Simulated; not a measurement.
# Magnetic state of SrMn2As2 from several starts

Wanted: the moments of SrMn2As2 and the energy of each order that was tried.

Main program and level: unnamed code; PBEsol; plane-wave spin-polarised DFT, collinear, PAW, self-consistent single point; PAW set soft_1.

Experimental background.

“Collinear antiferromagnetism in trigonal SrMn2As2 revealed by single-crystal neutron diffraction” (2016, arxiv:1605.02004) reports for SrMn2As2, trigonal, corrugated honeycomb Mn layers, by single-crystal neutron diffraction (Sn-flux-grown single crystal, equal domain populations assumed, 5 K): moment (ordered moment per Mn, in the ab plane) 3.6 ± 0.2 μB [depends on averaging over magnetic domains with moments taken along high-symmetry …].

Report form: the programs' logs are mostly left out.

### 1. The starting structure

Symmetry: P-3m1, No. 164, trigonal system. The conventional cell has a = 4.076 Å, b = 4.076 Å, c = 7.351 Å, α = 90.00°, β = 90.00°, γ = 120.00°. Nearest to Sr lie 6 As at 3.14 Å. Nearest to Mn lie 4 As at 2.43 to 2.48 Å. Nearest to As lie 4 Mn at 2.43 to 2.48 Å and 3 Sr at 3.14 Å. Farther neighbours are not listed.

### 2. Start 1: ferro ++

The first start has every moment pointing the same way.

The input, input.yaml:

```yaml
crystal:
  lattice:
    - [4.0763099881, 0.0, 0.0]
    - [-2.0381549941, 3.5301880034, 0.0]
    - [0.0, 0.0, 7.351467]
  atoms:
    - { symbol: Sr, position: [0.0, 0.0, 0.0] }
    - { symbol: Mn, position: [0.66666667, 0.33333333, 0.387683], spin: 3.5 }
    - { symbol: Mn, position: [0.33333333, 0.66666667, 0.612317], spin: 3.5 }
    - { symbol: As, position: [0.66666667, 0.33333333, 0.717957] }
    - { symbol: As, position: [0.33333333, 0.66666667, 0.282043] }
magnetization:
  spin_polarized: true
kpoints:
  mp_grid: { grid: [12, 12, 6] }
hamiltonian:
  xc: pbesol
  pseudopotentials: { kind: paw, paw: { folder: soft_1 }, xc_functional: pbe }
scf:
  occupations: { method: fermi_dirac, width: 0.1 }
  lower_state_search: "off"
checkpoint:
  write: ground.run
  compress: false
  write_wavefunctions: false
  write_every: 100000
```

Launch:

```bash
$ dft run input.yaml --threads 4 --pin off --max-ram 8192MiB --backend cpu --events-out ev --progress --plain --runs-dir out
```

Elapsed: 16 s, on 4 threads of Arm Neoverse V2, shared host; peak memory 0.88 GiB; 61 s of CPU time.

Site moment by atom:

```tsv
atom	site moment (μB)
Sr1	0.01
Mn2	2.73
Mn3	2.73
As4	-0.09
As5	-0.09
```

The run ends ferromagnetic, with moments up to 2.73 μB.

### 3. Order 2, typed as antiferro +−

Opposed moments come next; the k mesh has the same density, so that energies compare.

Changes to input.yaml since step 2:

```diff
@@ -8,3 +8,3 @@
     - { symbol: Mn, position: [0.66666667, 0.33333333, 0.387683], spin: 3.5 }
-    - { symbol: Mn, position: [0.33333333, 0.66666667, 0.612317], spin: 3.5 }
+    - { symbol: Mn, position: [0.33333333, 0.66666667, 0.612317], spin: -3.5 }
     - { symbol: As, position: [0.66666667, 0.33333333, 0.717957] }
```

Wall time 25 s (4 threads); peak memory 0.9 GiB; 1.7 min of CPU time.

Site moment by atom:

```tsv
atom	site moment (μB)
Sr1	0.00
Mn2	3.26
Mn3	-3.26
As4	0.02
As5	-0.02
```

The run ends antiferromagnetic, with moments up to 3.26 μB, 97.1 meV an atom below the first run in free energy.

### 4. Run 3 (antiferro q=(0,0,1/2) +−−+)

Wavevectors q are in fractions of the reciprocal vectors of the first cell as typed.

This order needs a doubled cell of 10 atoms.

input.yaml, the sections that differ from step 3:

```yaml
crystal:
  lattice:
    - [4.0763099881, 0.0, 0.0]
    - [-2.0381549941, 3.5301880034, 0.0]
    - [0.0, 0.0, 14.702934]
  atoms:
    - { symbol: Sr, position: [0.0, 0.0, 0.0] }
    - { symbol: Sr, position: [0.0, 0.0, 0.5] }
    - { symbol: Mn, position: [0.66666667, 0.33333333, 0.1938415], spin: 3.5 }
    - { symbol: Mn, position: [0.66666667, 0.33333333, 0.6938415], spin: -3.5 }
    - { symbol: Mn, position: [0.33333333, 0.66666667, 0.3061585], spin: -3.5 }
    - { symbol: Mn, position: [0.33333333, 0.66666667, 0.8061585], spin: 3.5 }
    - { symbol: As, position: [0.66666667, 0.33333333, 0.3589785] }
    - { symbol: As, position: [0.66666667, 0.33333333, 0.8589785] }
    - { symbol: As, position: [0.33333333, 0.66666667, 0.1410215] }
    - { symbol: As, position: [0.33333333, 0.66666667, 0.6410215] }
kpoints:
  mp_grid: { grid: [12, 12, 3] }
# magnetization, hamiltonian, scf, checkpoint: as in step 3
```

Run time: 14 s. Hardware: 4 threads; peak memory 1.5 GiB.

Site moment by atom:

```tsv
atom	site moment (μB)
Sr1	0.00
Sr2	0.00
Mn3	3.27
Mn4	-3.27
Mn5	-3.27
Mn6	3.27
As7	0.02
As8	-0.02
As9	-0.02
As10	0.02
```

The run ends antiferromagnetic, with moments up to 3.27 μB, 93.3 meV an atom below the first run in free energy.

### 5. Run 4 (antiferro q=(0,1/2,1/2) +−+−)

The density is converged from the given moments; the state reached depends on that start.

The cell is doubled to 10 atoms to hold this order.

This run holds the same structure in another cell (b 4.076 → 8.153 Å, c 14.703 → 8.406 Å, α 90.0 → 61.0°, β 90.0 → 104.0°).

input.yaml, the sections that differ from step 4:

```yaml
crystal:
  lattice:
    - [4.0763099881, 0.0, 0.0]
    - [-4.0763099882, 7.0603760068, 0.0]
    - [-2.0381549941, 3.5301880034, 7.351467]
  atoms:
    - { symbol: Sr, position: [0.0, 0.0, 0.0] }
    - { symbol: Sr, position: [0.0, 0.5, 0.0] }
    - { symbol: Mn, position: [0.66666667, 0.972825165, 0.387683], spin: 3.5 }
    - { symbol: Mn, position: [0.66666667, 0.472825165, 0.387683], spin: -3.5 }
    - { symbol: Mn, position: [0.33333333, 0.027174835, 0.612317], spin: 3.5 }
    - { symbol: Mn, position: [0.33333333, 0.527174835, 0.612317], spin: -3.5 }
    - { symbol: As, position: [0.66666667, 0.807688165, 0.717957] }
    - { symbol: As, position: [0.66666667, 0.307688165, 0.717957] }
    - { symbol: As, position: [0.33333333, 0.192311835, 0.282043] }
    - { symbol: As, position: [0.33333333, 0.692311835, 0.282043] }
kpoints:
  mp_grid: { grid: [12, 6, 12] }
# magnetization, hamiltonian, scf, checkpoint: as in step 4
```

The job ended after 74 s (4 threads; peak memory 4.5 GiB; 4.9 min of CPU time).

The run ends antiferromagnetic, with moments up to 3.13 μB, 31.1 meV an atom below the first run in free energy.

### 6. Start 5: antiferro q=(0,1/2,0) +−+−

A self-consistent run from these starting moments shows which magnetic state they lead to.

The cell is doubled to 10 atoms to hold this order.

This run holds the same structure in another cell (c 8.406 → 7.351 Å, α 61.0 → 90.0°, β 104.0 → 90.0°).

input.yaml, the sections that differ from step 5:

```yaml
crystal:
  lattice:
    - [4.0763099881, 0.0, 0.0]
    - [-4.0763099882, 7.0603760068, 0.0]
    - [0.0, 0.0, 7.351467]
  atoms:
    - { symbol: Sr, position: [0.0, 0.0, 0.0] }
    - { symbol: Sr, position: [0.0, 0.5, 0.0] }
    - { symbol: Mn, position: [0.66666667, 0.166666665, 0.387683], spin: 3.5 }
    - { symbol: Mn, position: [0.66666667, 0.666666665, 0.387683], spin: -3.5 }
    - { symbol: Mn, position: [0.33333333, 0.333333335, 0.612317], spin: 3.5 }
    - { symbol: Mn, position: [0.33333333, 0.833333335, 0.612317], spin: -3.5 }
    - { symbol: As, position: [0.66666667, 0.166666665, 0.717957] }
    - { symbol: As, position: [0.66666667, 0.666666665, 0.717957] }
    - { symbol: As, position: [0.33333333, 0.333333335, 0.282043] }
    - { symbol: As, position: [0.33333333, 0.833333335, 0.282043] }
kpoints:
  mp_grid: { grid: [12, 6, 6] }
# magnetization, hamiltonian, scf, checkpoint: as in step 5
```

Run time: 46 s. Hardware: 4 threads; peak memory 2.8 GiB; 3 min of CPU time.

The run ends antiferromagnetic, with moments up to 3.16 μB, 26.8 meV an atom below the first run in free energy.

### 7. The states side by side

Lowest of the starts tried; no proof of the ground state. Ranking, by row:

```tsv
typed order	final state	order kept	energy over the lowest (meV an atom)	energy (meV a magnetic atom)	largest moment (μB)	net moment (μB a cell)	atoms
antiferro +-	antiferromagnetic	yes	0	0	3.261	0	5
antiferro q=(0,0,1/2) +--+	antiferromagnetic	yes	3.803	9.509	3.268	0	10
antiferro q=(0,1/2,1/2) +-+-	antiferromagnetic	yes	65.92	164.8	3.132	0	10
antiferro q=(0,1/2,0) +-+-	antiferromagnetic	yes	70.23	175.6	3.156	0	10
ferro ++	ferromagnetic	yes	97.07	242.7	2.727	5.77	5
```

### 8. Check by the couplings

Couplings from a run on the lowest state (constrained moments), the nearest shells, then any above a tenth of the largest J:

```tsv
pair	distance (Å)	mean J (meV)	range within the shell (meV)
Mn–Mn	2.88	-38.8	0
Mn–Mn	4.08	-9.40	0
Mn–Mn	4.99	-2.60	0
Mn–Mn	6.17	-0.550	0
Mn–Mn	6.44	-0.495	0
Mn–Mn	7.06	-0.177	0
Mn–Mn	7.35	-0.219	0
Mn–Mn	7.39	-1.06	0
```

With E = −Σ J e·e over ordered pairs, summed pair by pair out to 11.74 Å, the orders cost (meV a magnetic atom):

```tsv
typed order	self-consistent	from the couplings
antiferro +-	0.0	0.0
antiferro q=(0,0,1/2) +--+	9.5	9.6
antiferro q=(0,1/2,1/2) +-+-	164.8	84.4
antiferro q=(0,1/2,0) +-+-	175.6	83.4
ferro ++	242.7	259.4
```

### 9. What came out

| Item | Value |
| --- | --- |
| lowest state found | antiferromagnetic (typed antiferro +−) |
| largest site moment in that state | 3.26 μB |
| net moment a cell in that state | 0 μB |
| next state | antiferromagnetic, 9.51 meV a magnetic atom higher |

In words: Of the runs that finished, the antiferromagnetic state from the start «antiferro +−» lies lowest, with moments up to 3.26 μB, 9.5 meV a magnetic atom below the next, another antiferromagnetic state. The couplings rank the orders otherwise than the self-consistent runs; why was not tested.

Caveats: The k meshes of the cells are not all equivalent, which blurs small differences. Only free energies at a smearing of 0.1 eV are compared; with states at the Fermi level the differences shift at zero width. Only 5 distinct end states were reached, which is no proof of the ground state: further patterns and wavevectors are not in the ranking. Computed site moments are spin alone, inside a sphere; measured ones hold the orbital part as well. The cell is a computed entry of a database, at its computed volume; whether it is the phase that this substance takes at low temperature was not checked, so the results belong to this structure alone. The program's own search for lower states was off in the run that this rests on.

Computed beside measured:

| quantity | measured | PBEsol |
| --- | --- | --- |
| moment (Mn) (μB) | 3.6 | 3.26 (-9.4 %) |

Measured values from arxiv:1605.02004 (2016).

How well it matches: The moment is off by -9.4 %. No cell relaxation is part of this session.

[Logs and program files are shortened in this print: banners, set-up blocks, solver, clock and traceback lines can be left out without a mark of their own.]

[Logs are printed without paths, hosts, clocks, repeated set-up lines and the standing remarks that a program may print on its own settings, such as how far it seeks lower states.]

[Hosts, paths, dates, database ids (printed as entryN), source tags and the programs' standing remarks are cut or masked in the printed files.]

[Where a cell is said to come from a database of computed structures, the database is the Materials Project.]
